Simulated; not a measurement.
# Cu (Fm-3m) as a conductor: channels at the Fermi level, part 2 of 3

Aim: how many channels does Cu (Fm-3m) offer at the Fermi level, and how does that depend on direction?

unnamed code; plane-wave DFT, PBE, PAW files; ballistic transport by layer matching (Landauer), zero bias.

So far, lead conductance per cell (G₀): step 3 (current along the normal of (100)) 0.923.

**5. Current along the normal of (111)**

The cell is set up so that its first two vectors span the (111) plane. A perfect crystal passes every channel, so the count of right-moving states at the Fermi level is the result.

System of this step: Cu. Symmetry: Fm-3m, No. 225, cubic system. Conventional cell: a = 3.615 Å, b = 3.615 Å, c = 3.615 Å, α = 90.00°, β = 90.00°, γ = 90.00°. Nearest to Cu lie 12 Cu at 2.56 Å. built on the (1 1 1) plane.

File input.yaml:

```yaml
crystal:
  lattice:
    - [2.5561627297, 0.0, 0.0]
    - [-1.2780813649, 2.2137018601, 0.0]
    - [0.0, 0.0, 6.2612943873]
  atoms:
    - { symbol: Cu, position: [0.0, 0.0, 0.0] }
    - { symbol: Cu, position: [0.3333333333, 0.6666666667, 0.3333333333] }
    - { symbol: Cu, position: [0.6666666667, 0.3333333333, 0.6666666667] }
hamiltonian:
  xc: pbe
scf:
  occupations: { method: fermi_dirac, width: 0.1 }
kpoints:
  mp_grid: { grid: [18, 18, 7] }
output:
  transmission:
    leads: [[0, 0]]
    kmesh: [38, 38]
    e_range: [-0.27, 0.27]
    de: 0.036
```

Run with:

```sh
> dft run input.yaml --threads 8 --pin off --max-ram 15360MiB --backend cpu --events-out ev --progress --plain --runs-dir out
```

Numbers of over 12 decimals in the logs are rounded to 6 here.

The log of the run:

```text
[...]
Crystal: 3 atoms, lattice volume = 35.430 Å³
Basis set: ecut = 420 eV, 723 PW (Γ)
Bands: 35, of which v1, the nominal top of the filled ones, is band 29 counted from 1 (28 counted from 0)
Symmetry: 36 space group operations
[...]
k-points: 229 of 2268
[...]
SCF iter   1: F=—  HF=-19875.535898 eV  |F-HF|=—  |Δ(HF+E_count)|=         —  Δρ=8.20e-4  dr2=7.57e-5  ethr=1.77e-3  ⟨swp⟩=5.1  Hψ=26106  notcnv=0  defer=95
[...]
SCF iter   6: F=-19875.536346 eV  HF=-19875.536346 eV  |F-HF|=1.87e-9  |Δ(HF+E_count)|=   5.28e-9  Δρ=4.05e-6  dr2=4.98e-9  ethr=1.65e-10  ⟨swp⟩=3.8  Hψ=23104  notcnv=0
SCF 1 converged in 6 iterations: F = -19875.536346 eV  dr2 = 4.98e-9
[...]
transmission: 112 of 1120 steps passed
transmission: 224 of 1120 steps passed
[...]
transmission: 1120 of 1120 steps passed
SCF converged after 6 iterations
Free energy (F): -19875.536346 eV
[...]
Internal energy: -19875.506591 eV  (E = F + TS)
E sigma→0 (E₀):  -19875.521469 eV
Entropy (-TS):   -0.029755 eV (-9.918 meV/atom)
Fermi energy:    16.774521 eV
[...]
--- Band table (eV; the first three rows and the last of 229) ---
  k-point 0: bands = [... 25 lower, 14.5990, 14.9014, 14.9014, 14.9014, 14.9014, 25.3550, 25.3550, 38.5651, ... 2 higher]
  k-point 1: bands = [... 25 lower, 14.5926, 14.7705, 14.7705, 15.0239, 15.0239, 23.4120, 27.4878, 38.2362, ... 2 higher]
  k-point 2: bands = [... 25 lower, 14.6575, 14.6575, 14.9563, 15.1175, 15.1175, 21.7620, 29.7618, 37.0320, ... 2 higher]
  k-point 228: bands = [... 25 lower, 15.1349, 15.1349, 20.2912, 20.2912, 20.2912, 21.5957, 21.5957, 21.5957, ... 2 higher]
--- Transmission ---
  basis      : 55 plane waves across, 8 finite elements along
  points     : 140, standing for a mesh of 38 x 38
[...]
crystal 0  : Cu3, at the sites [0, 0], period 6.2613 Å: whole cells are its period
[...]
filled         : 22.3 meV under the level at which it is neutral
    channels       : 7.832410e-1 a spin
[...]
slowest decay  : 0.0207 /Å at (0.0789, 0.0263)
```

Wall time 5.5 s (8 threads of AMD EPYC 9R45, shared host); peak memory 0.58 GiB.

This step gave:

| Item | Value |
| --- | --- |
| free energy | -19875.5363 eV |
| energy at zero smearing | -19875.5215 eV |
| Fermi energy | 16.77 eV |
| cell area | 5.659 Å² |
| ballistic conductance of the lead | 1.08e15 S/m² |
| estimated errors of the lead's conductance | 0, 2, 0.2 % (band edges, k-mesh, distance from neutral) |
| lead conductance per cell | 0.7909 G₀ |

Per spin. The open channels, zone mean, lead by energy, zero at the Fermi level:

| energy (eV) | open channels, zone mean, lead |
| --- | --- |
| -0.270 | 0.779 |
| -0.234 | 0.779 |
| -0.198 | 0.783 |
| -0.162 | 0.783 |
| -0.126 | 0.783 |
| -0.090 | 0.783 |
| -0.054 | 0.792 |
| -0.018 | 0.792 |
| 0.018 | 0.783 |
| 0.054 | 0.792 |
| 0.090 | 0.808 |
| 0.126 | 0.821 |
| 0.162 | 0.821 |
| 0.198 | 0.816 |
| 0.234 | 0.816 |
| 0.270 | 0.825 |

Open channels over k1 and k2. At -0.0180 eV from the Fermi level (the log's summary may quote the solved energy on the other side of it).

Values, 12 rows by 16 columns, each cell a mean:
```
1.00 1.00 1.00 1.00 1.00 1.00 1.00 1.00 1.00 1.00 0.26 0.00 0.00 0.00 0.22 0.74
1.00 1.00 1.00 1.00 1.00 1.00 1.00 1.00 1.00 1.00 0.71 0.04 0.00 0.00 0.00 0.11
1.00 1.00 1.00 1.00 1.00 1.00 1.00 1.00 1.00 1.00 1.00 0.80 0.17 0.00 0.00 0.00
1.00 1.00 1.00 1.00 1.00 1.00 1.00 1.00 1.00 1.00 1.00 1.00 0.94 0.35 0.00 0.00
1.00 1.00 1.00 1.00 1.00 1.00 0.93 0.60 0.89 1.00 1.00 1.00 1.00 0.99 0.81 0.71
1.00 1.00 1.00 1.00 1.00 1.00 0.60 0.00 0.03 0.62 1.00 1.00 1.00 1.00 1.00 1.00
1.00 1.00 1.00 1.00 1.00 1.00 1.00 0.47 0.04 0.24 0.97 1.00 1.00 1.00 1.00 1.00
0.71 0.36 0.73 1.00 1.00 1.00 1.00 1.00 0.96 0.93 1.00 1.00 1.00 1.00 1.00 1.00
0.42 0.00 0.01 0.48 0.97 1.00 1.00 1.00 1.00 1.00 1.00 1.00 1.00 1.00 1.00 1.00
0.42 0.00 0.00 0.00 0.24 0.88 1.00 1.00 1.00 1.00 1.00 1.00 1.00 1.00 1.00 1.00
0.66 0.00 0.00 0.00 0.00 0.12 0.92 1.00 1.00 1.00 1.00 1.00 1.00 1.00 1.00 1.00
0.99 0.71 0.35 0.32 0.32 0.35 0.88 1.00 1.00 1.00 1.00 1.00 1.00 1.00 1.00 1.00
```
Columns: k1 (b1) from -0.5 to 0.474; rows upwards: k2 (b2) from -0.5 to 0.474.

K parallel (0, 0); listed up to 1.5 Å⁻¹. The Im kz of the slowest decaying states by energy, zero at the Fermi level:

| energy (eV) | decay 1 (Å⁻¹) | decay 2 (Å⁻¹) | decay 3 (Å⁻¹) | decay 4 (Å⁻¹) |
| --- | --- | --- | --- | --- |
| -0.270 | 0.166 | 0.838 | 1.13 | 1.24 |
| -0.234 | 0.168 | 0.845 | 1.13 | 1.25 |
| -0.198 | 0.171 | 0.853 | 1.13 | 1.25 |
| -0.162 | 0.173 | 0.861 | 1.14 | 1.26 |
| -0.126 | 0.175 | 0.868 | 1.14 | 1.27 |
| -0.090 | 0.178 | 0.875 | 1.15 | 1.27 |
| -0.054 | 0.180 | 0.882 | 1.15 | 1.28 |
| -0.018 | 0.182 | 0.889 | 1.15 | 1.28 |
| 0.018 | 0.184 | 0.896 | 1.16 | 1.29 |
| 0.054 | 0.185 | 0.902 | 1.16 | 1.29 |
| 0.090 | 0.187 | 0.909 | 1.16 | 1.30 |
| 0.126 | 0.189 | 0.915 | 1.17 | 1.31 |
| 0.162 | 0.190 | 0.921 | 1.17 | 1.31 |
| 0.198 | 0.192 | 0.928 | 1.17 | 1.32 |
| 0.234 | 0.193 | 0.933 | 1.17 | 1.32 |
| 0.270 | 0.195 | 0.939 | 1.18 | 1.33 |

The ballistic conductance of the lead is 1.1e15 S/m², 5.4 % under the 1.1e15 S/m² of the last finished run.

**6. Current along the normal of (210)**

The cell is set up so that its first two vectors span the (210) plane. A perfect crystal passes every channel, so the count of right-moving states at the Fermi level is the result.

System of this step: Cu. Symmetry: Fm-3m, No. 225, cubic system. Conventional cell: a = 3.615 Å, b = 3.615 Å, c = 3.615 Å, α = 90.00°, β = 90.00°, γ = 90.00°. Nearest to Cu lie 12 Cu at 2.56 Å. built on the (2 1 0) plane.

File input.yaml:

```yaml
crystal:
  lattice:
    - [4.4274037203, 0.0, 0.0]
    - [1.4758012401, 3.2999918941, 0.0]
    - [1.4758012401, -0.6599983788, 3.2333185184]
  atoms:
    - { symbol: Cu, position: [0.0, 0.0, 0.0] }
    - { symbol: Cu, position: [0.5, 0.75, 0.25] }
    - { symbol: Cu, position: [0.0, 0.5, 0.5] }
    - { symbol: Cu, position: [0.5, 0.25, 0.75] }
hamiltonian:
  xc: pbe
scf:
  occupations: { method: fermi_dirac, width: 0.1 }
kpoints:
  mp_grid: { grid: [12, 12, 12] }
output:
  transmission:
    leads: [[0, 0]]
    kmesh: [26, 26]
    e_range: [-0.27, 0.27]
    de: 0.036
```

The log of the run:

```text
[...]
Crystal: 4 atoms, lattice volume = 47.240 Å³
Basis set: ecut = 420 eV, 929 PW (Γ)
Bands: 46, of which v1, the nominal top of the filled ones, is band 38 counted from 1 (37 counted from 0)
Symmetry: 64 space group operations
[...]
k-points: 163 of 1728
[...]
SCF iter   1: F=—  HF=-26500.714083 eV  |F-HF|=—  |Δ(HF+E_count)|=         —  Δρ=7.44e-4  dr2=6.69e-5  ethr=1.77e-3  ⟨swp⟩=5.1  Hψ=23550  notcnv=0  defer=184
[...]
SCF iter   6: F=-26500.714625 eV  HF=-26500.714625 eV  |F-HF|=2.40e-10  |Δ(HF+E_count)|=   2.13e-8  Δρ=3.06e-6  dr2=3.07e-9  ethr=7.89e-11  ⟨swp⟩=4.5  Hψ=21924  notcnv=0
SCF 1 converged in 6 iterations: F = -26500.714625 eV  dr2 = 3.07e-9
[...]
transmission: 76 of 732 steps passed
transmission: 148 of 732 steps passed
[...]
transmission: 732 of 732 steps passed
SCF converged after 6 iterations
Free energy (F): -26500.714625 eV
[...]
Internal energy: -26500.675822 eV  (E = F + TS)
E sigma→0 (E₀):  -26500.695224 eV
Entropy (-TS):   -0.038804 eV (-9.701 meV/atom)
Fermi energy:    16.793250 eV
[...]
--- Band table (eV; the first three rows and the last of 163) ---
  k-point 0: bands = [... 34 lower, 15.3183, 15.3197, 15.3197, 18.2153, 22.9468, 22.9468, 22.9468, 22.9468, ... 4 higher]
  k-point 1: bands = [... 34 lower, 15.2814, 15.2820, 15.3094, 18.3041, 21.4903, 22.4890, 22.5136, 23.6530, ... 4 higher]
  k-point 2: bands = [... 34 lower, 15.1777, 15.1785, 15.2828, 18.4926, 19.6510, 21.5395, 22.2951, 24.5821, ... 4 higher]
  k-point 162: bands = [... 34 lower, 15.3183, 15.3183, 15.3189, 15.3189, 18.2155, 18.2155, 23.8730, 23.8730, ... 4 higher]
--- Transmission ---
  basis      : 131 plane waves across, 4 finite elements along
  points     : 183, standing for a mesh of 26 x 26
[...]
crystal 0  : Cu4, at the sites [0, 0], period 3.2333 Å: whole cells are its period
[...]
filled         : 3.0 meV over the level at which it is neutral
    channels       : 2.164201e0 a spin
[...]
```

It took 46 s on 8 threads; peak memory 0.75 GiB; 4.9 min of CPU time.

Numbers from this step:

```
free energy                                : -26500.7146 eV
energy at zero smearing                    : -26500.6952 eV
Fermi energy                               : 16.79 eV
cell area                                  : 14.61 Å²
ballistic conductance of the lead          : 1.14e15 S/m²
estimated errors of the lead's conductance : 0, 1.9, 0 % (band edges, k-mesh, distance from neutral)
lead conductance per cell                  : 2.148 G₀
```

Per spin. Table of open channels, zone mean, lead by energy, zero at the Fermi level:

| energy (eV) | open channels, zone mean, lead |
| --- | --- |
| -0.270 | 2.08 |
| -0.234 | 2.10 |
| -0.198 | 2.10 |
| -0.162 | 2.09 |
| -0.126 | 2.11 |
| -0.090 | 2.13 |
| -0.054 | 2.13 |
| -0.018 | 2.15 |
| 0.018 | 2.16 |
| 0.054 | 2.15 |
| 0.090 | 2.14 |
| 0.126 | 2.16 |
| 0.162 | 2.16 |
| 0.198 | 2.17 |
| 0.234 | 2.17 |
| 0.270 | 2.18 |

Open channels over k1 and k2. At -0.0180 eV from the Fermi level (the log's summary may quote the solved energy on the other side of it).

Ten even steps from '0' (1.00) to '9' (3.00):
```
55559999955555559999999555
55599999955555999999999955
99999999999999955999559999
99999999999999555005559999
99999999999995000000059999
99999999999500000000005999
99999999955500000000055599
99999995555000000000055559
55555555555000000000555555
55555555555000000005555555
55555555555000000055555555
55555555555000000555555555
55555555550000000555555555
55555555550000005555555555
55555555500000005555555555
55555555000000005555555555
55555550000000005555555555
99555500000000005555999999
99955500000000055599999999
99995000000000059999999999
99999500000005999999999999
99999555005559999999999999
99999559995599999999999999
55599999999995555599999955
55559999999555555599999555
55555999955555555599995555
```
Columns: k1 (b1) from -0.5 to 0.462; rows upwards: k2 (b2) from -0.5 to 0.462.

K parallel (0, 0); listed up to 1.5 Å⁻¹. Table of Im kz of the slowest decaying states by energy, zero at the Fermi level:

| energy (eV) | decay 1 (Å⁻¹) | decay 2 (Å⁻¹) | decay 3 (Å⁻¹) | decay 4 (Å⁻¹) |
| --- | --- | --- | --- | --- |
| -0.270 | 0.329 | 0.710 | 0.817 | 0.823 |
| -0.234 | 0.331 | 0.716 | 0.819 | 0.828 |
| -0.198 | 0.333 | 0.722 | 0.820 | 0.832 |
| -0.162 | 0.334 | 0.728 | 0.821 | 0.837 |
| -0.126 | 0.336 | 0.733 | 0.822 | 0.842 |
| -0.090 | 0.337 | 0.738 | 0.823 | 0.846 |
| -0.054 | 0.338 | 0.743 | 0.824 | 0.850 |
| -0.018 | 0.339 | 0.747 | 0.825 | 0.855 |
| 0.018 | 0.340 | 0.752 | 0.825 | 0.859 |
| 0.054 | 0.341 | 0.756 | 0.826 | 0.863 |
| 0.090 | 0.341 | 0.760 | 0.826 | 0.867 |
| 0.126 | 0.341 | 0.763 | 0.827 | 0.871 |
| 0.162 | 0.341 | 0.767 | 0.827 | 0.875 |
| 0.198 | 0.341 | 0.770 | 0.827 | 0.879 |
| 0.234 | 0.341 | 0.773 | 0.827 | 0.883 |
| 0.270 | 0.341 | 0.776 | 0.826 | 0.886 |

The ballistic conductance of the lead is 1.1e15 S/m², 5.2 % over the 1.1e15 S/m² of the last finished run.

**7. Sums over the Fermi surface**

This step: plane-wave DFT, PBE, PAW files; ballistic transport by layer matching (Landauer), zero bias; Drude sums at 300 K from the states by energy.

This step gave:

```yaml
neutral_level: -0.02332 eV from the run's Fermi level
dos_at_the_fermi_level: 0.3045 states/eV a cell
dos_at_the_fermi_level_per_atom: 0.3045 states/eV an atom
plasma_energies: 8.937, 8.937, 8.937 eV
r_m_s_fermi_speed: 1088727 m/s
resistivity_x_relaxation_time_principal_values: 6.13e-22, 6.13e-22, 6.13e-22 Ω m s
resistivity_x_relaxation_time: 6.13e-22 Ω m s
```

Conductivity over relaxation time, 300 K, Cartesian axes of the cell (S/(m s)):

```
1632129999999999934464                      0                      0
                     0 1632129999999999934464                      0
                     0                      0 1632129999999999934464
```

Density of states, thermal kernel of 300 K against energy, zero at the neutral level; read off at these points:

energy (eV), density of states, thermal kernel of 300 K (states/eV a cell) and a bar from the least value:
```
    -1.50       2.17 ##############################
    -1.40       0.56 #####
    -1.35       0.45 ###
    -1.25       0.41 ##
    -1.20       0.40 ##
    -1.10       0.39 ##
    -1.00       0.38 ##
    -0.95       0.37 ##
    -0.85       0.36 ##
    -0.75       0.35 #
    -0.70       0.35 #
    -0.60       0.34 #
    -0.55       0.34 #
    -0.45       0.33 #
    -0.35       0.32 #
    -0.30       0.32 #
    -0.20       0.31 #
    -0.10       0.31 #
    -0.05       0.31 #
     0.00       0.30 #
     0.05       0.30 #
     0.10       0.30 #
     0.20       0.30 #
     0.30       0.29 
     0.35       0.29 
     0.45       0.29 
     0.55       0.28 
     0.60       0.28 
     0.70       0.28 
     0.75       0.27 
     0.85       0.27 
     0.95       0.27 
     1.00       0.27 
     1.10       0.26 
     1.20       0.26 
     1.25       0.26 
     1.35       0.26 
     1.40       0.26 
     1.50       0.26
```

Squared plasma energy, xx = yy = zz against chemical potential, zero at the neutral level:

| chemical potential (eV) | squared plasma energy, xx = yy = zz (eV²) |
| --- | --- |
| -1.50 | 26.6 |
| -1.40 | 29.1 |
| -1.35 | 31.1 |
| -1.25 | 35.3 |
| -1.20 | 37.4 |
| -1.10 | 41.6 |
| -1.00 | 45.8 |
| -0.95 | 47.9 |
| -0.85 | 51.9 |
| -0.75 | 55.7 |
| -0.70 | 57.6 |
| -0.60 | 61.2 |
| -0.55 | 63.0 |
| -0.45 | 66.4 |
| -0.35 | 69.6 |
| -0.30 | 71.2 |
| -0.20 | 74.2 |
| -0.10 | 77.1 |
| -0.05 | 78.5 |
| 0.00 | 79.9 |
| 0.05 | 81.2 |
| 0.10 | 82.4 |
| 0.20 | 84.9 |
| 0.30 | 87.2 |
| 0.35 | 88.2 |
| 0.45 | 90.3 |
| 0.55 | 92.2 |
| 0.60 | 93.1 |
| 0.70 | 94.8 |
| 0.75 | 95.6 |
| 0.85 | 97.1 |
| 0.95 | 98.4 |
| 1.00 | 99.0 |
| 1.10 | 100 |
| 1.20 | 101 |
| 1.25 | 101 |
| 1.35 | 102 |
| 1.40 | 102 |
| 1.50 | 103 |

The last column is rho x lambda for a spherical Fermi surface alone. Sharvin, by row:

| run | G per area (S/m²) | 0.75 / (G per area) (Ω m²) |
| --- | --- | --- |
| hkl100 | 1.10e15 | 6.85e-16 |
| hkl110 | 1.14e15 | 6.55e-16 |
| hkl111 | 1.08e15 | 6.93e-16 |
| hkl210 | 1.14e15 | 6.59e-16 |

**8. Transmission mesh of span 20 Å**

This rung of the mesh ladder takes 10×10 points.

This step: plane-wave DFT, PBE, PAW files; ballistic transport by layer matching (Landauer), zero bias.

System of this step: Cu. The structure is cubic, space group Fm-3m (No. 225). Conventional cell: a = 3.615 Å, b = 3.615 Å, c = 3.615 Å, α = 90.00°, β = 90.00°, γ = 90.00°. Cu has 12 Cu at 2.56 Å nearest. built on the (1 1 1) plane.

File input.yaml:

```yaml
crystal:
  lattice:
    - [2.5561627297, 0.0, 0.0]
    - [-1.2780813649, 2.2137018601, 0.0]
    - [0.0, 0.0, 6.2612943873]
  atoms:
    - { symbol: Cu, position: [0.0, 0.0, 0.0] }
    - { symbol: Cu, position: [0.3333333333, 0.6666666667, 0.3333333333] }
    - { symbol: Cu, position: [0.6666666667, 0.3333333333, 0.6666666667] }
hamiltonian:
  xc: pbe
scf:
  occupations: { method: fermi_dirac, width: 0.1 }
kpoints:
  mp_grid: { grid: [18, 18, 7] }
output:
  transmission:
    leads: [[0, 0]]
    kmesh: [10, 10]
    e_range: [-0.27, 0.27]
    de: 0.036
```

The log of the run:

```text
[...]
Crystal: 3 atoms, lattice volume = 35.430 Å³
Basis set: ecut = 420 eV, 723 PW (Γ)
Bands: 35, of which v1, the nominal top of the filled ones, is band 29 counted from 1 (28 counted from 0)
Symmetry: 36 space group operations
[...]
k-points: 229 of 2268
[...]
SCF iter   1: F=—  HF=-19875.535898 eV  |F-HF|=—  |Δ(HF+E_count)|=         —  Δρ=8.20e-4  dr2=7.57e-5  ethr=1.77e-3  ⟨swp⟩=5.1  Hψ=26106  notcnv=0  defer=95
[...]
SCF iter   6: F=-19875.536346 eV  HF=-19875.536346 eV  |F-HF|=1.87e-9  |Δ(HF+E_count)|=   5.28e-9  Δρ=4.05e-6  dr2=4.98e-9  ethr=1.65e-10  ⟨swp⟩=3.8  Hψ=23104  notcnv=0
SCF 1 converged in 6 iterations: F = -19875.536346 eV  dr2 = 4.98e-9
[...]
transmission: 16 of 112 steps passed
transmission: 24 of 112 steps passed
[...]
transmission: 112 of 112 steps passed
SCF converged after 6 iterations
Free energy (F): -19875.536346 eV
[...]
Internal energy: -19875.506591 eV  (E = F + TS)
E sigma→0 (E₀):  -19875.521469 eV
Entropy (-TS):   -0.029755 eV (-9.918 meV/atom)
Fermi energy:    16.774521 eV
[...]
--- Band table (eV; the first three rows and the last of 229) ---
  k-point 0: bands = [... 25 lower, 14.5990, 14.9014, 14.9014, 14.9014, 14.9014, 25.3550, 25.3550, 38.5651, ... 2 higher]
  k-point 1: bands = [... 25 lower, 14.5926, 14.7705, 14.7705, 15.0239, 15.0239, 23.4120, 27.4878, 38.2362, ... 2 higher]
  k-point 2: bands = [... 25 lower, 14.6575, 14.6575, 14.9563, 15.1175, 15.1175, 21.7620, 29.7618, 37.0320, ... 2 higher]
  k-point 228: bands = [... 25 lower, 15.1349, 15.1349, 20.2912, 20.2912, 20.2912, 21.5957, 21.5957, 21.5957, ... 2 higher]
--- Transmission ---
  basis      : 55 plane waves across, 8 finite elements along
  points     : 14, standing for a mesh of 10 x 10
[...]
crystal 0  : Cu3, at the sites [0, 0], period 6.2613 Å: whole cells are its period
[...]
filled         : 37.9 meV over the level at which it is neutral
    channels       : 8.700000e-1 a spin
[...]
slowest decay  : 0.1836 /Å at (0.0000, 0.0000)
```

Run time: 1.1 s. Hardware: 8 threads; peak memory 0.58 GiB; 7.2 s of CPU time.

The run finished with changed settings (output.transmission.kmesh = [10, 10]); it serves as a test.

**9. Transmission mesh of span 40 Å**

This rung of the mesh ladder takes 20×20 points.

input.yaml, as its differences from that of step 8:

```diff
@@ -18,3 +18,3 @@
     leads: [[0, 0]]
-    kmesh: [10, 10]
+    kmesh: [20, 20]
     e_range: [-0.27, 0.27]
```

The log of the run:

```text
[...]
Crystal: 3 atoms, lattice volume = 35.430 Å³
Basis set: ecut = 420 eV, 723 PW (Γ)
Bands: 35, of which v1, the nominal top of the filled ones, is band 29 counted from 1 (28 counted from 0)
Symmetry: 36 space group operations
[...]
k-points: 229 of 2268
[...]
SCF iter   1: F=—  HF=-19875.535898 eV  |F-HF|=—  |Δ(HF+E_count)|=         —  Δρ=8.20e-4  dr2=7.57e-5  ethr=1.77e-3  ⟨swp⟩=5.1  Hψ=26106  notcnv=0  defer=95
[...]
SCF iter   6: F=-19875.536346 eV  HF=-19875.536346 eV  |F-HF|=1.87e-9  |Δ(HF+E_count)|=   5.28e-9  Δρ=4.05e-6  dr2=4.98e-9  ethr=1.65e-10  ⟨swp⟩=3.8  Hψ=23104  notcnv=0
SCF 1 converged in 6 iterations: F = -19875.536346 eV  dr2 = 4.98e-9
[...]
transmission: 40 of 352 steps passed
transmission: 72 of 352 steps passed
[...]
transmission: 352 of 352 steps passed
SCF converged after 6 iterations
Free energy (F): -19875.536346 eV
[...]
Internal energy: -19875.506591 eV  (E = F + TS)
E sigma→0 (E₀):  -19875.521469 eV
Entropy (-TS):   -0.029755 eV (-9.918 meV/atom)
Fermi energy:    16.774521 eV
[...]
--- Band table (eV; the first three rows and the last of 229) ---
  k-point 0: bands = [... 25 lower, 14.5990, 14.9014, 14.9014, 14.9014, 14.9014, 25.3550, 25.3550, 38.5651, ... 2 higher]
  k-point 1: bands = [... 25 lower, 14.5926, 14.7705, 14.7705, 15.0239, 15.0239, 23.4120, 27.4878, 38.2362, ... 2 higher]
  k-point 2: bands = [... 25 lower, 14.6575, 14.6575, 14.9563, 15.1175, 15.1175, 21.7620, 29.7618, 37.0320, ... 2 higher]
  k-point 228: bands = [... 25 lower, 15.1349, 15.1349, 20.2912, 20.2912, 20.2912, 21.5957, 21.5957, 21.5957, ... 2 higher]
--- Transmission ---
  basis      : 55 plane waves across, 8 finite elements along
  points     : 44, standing for a mesh of 20 x 20
[...]
crystal 0  : Cu3, at the sites [0, 0], period 6.2613 Å: whole cells are its period
[...]
filled         : 4.3 meV over the level at which it is neutral
    channels       : 8.025000e-1 a spin
[...]
slowest decay  : 0.0761 /Å at (0.0500, 0.0500)
```

Wall time 2.1 s (8 threads); peak memory 0.57 GiB.

The run finished with changed settings (output.transmission.kmesh = [20, 20]); it serves as a test.

(Part 2 of 3 ends here.)

[Logs are printed without paths, hosts, clocks, repeated set-up lines and the standing remarks that a program may print on its own settings, such as how far it seeks lower states.]

[Hosts, paths, dates, database ids (printed as entryN), source tags and the programs' standing remarks are cut or masked in the printed files.]
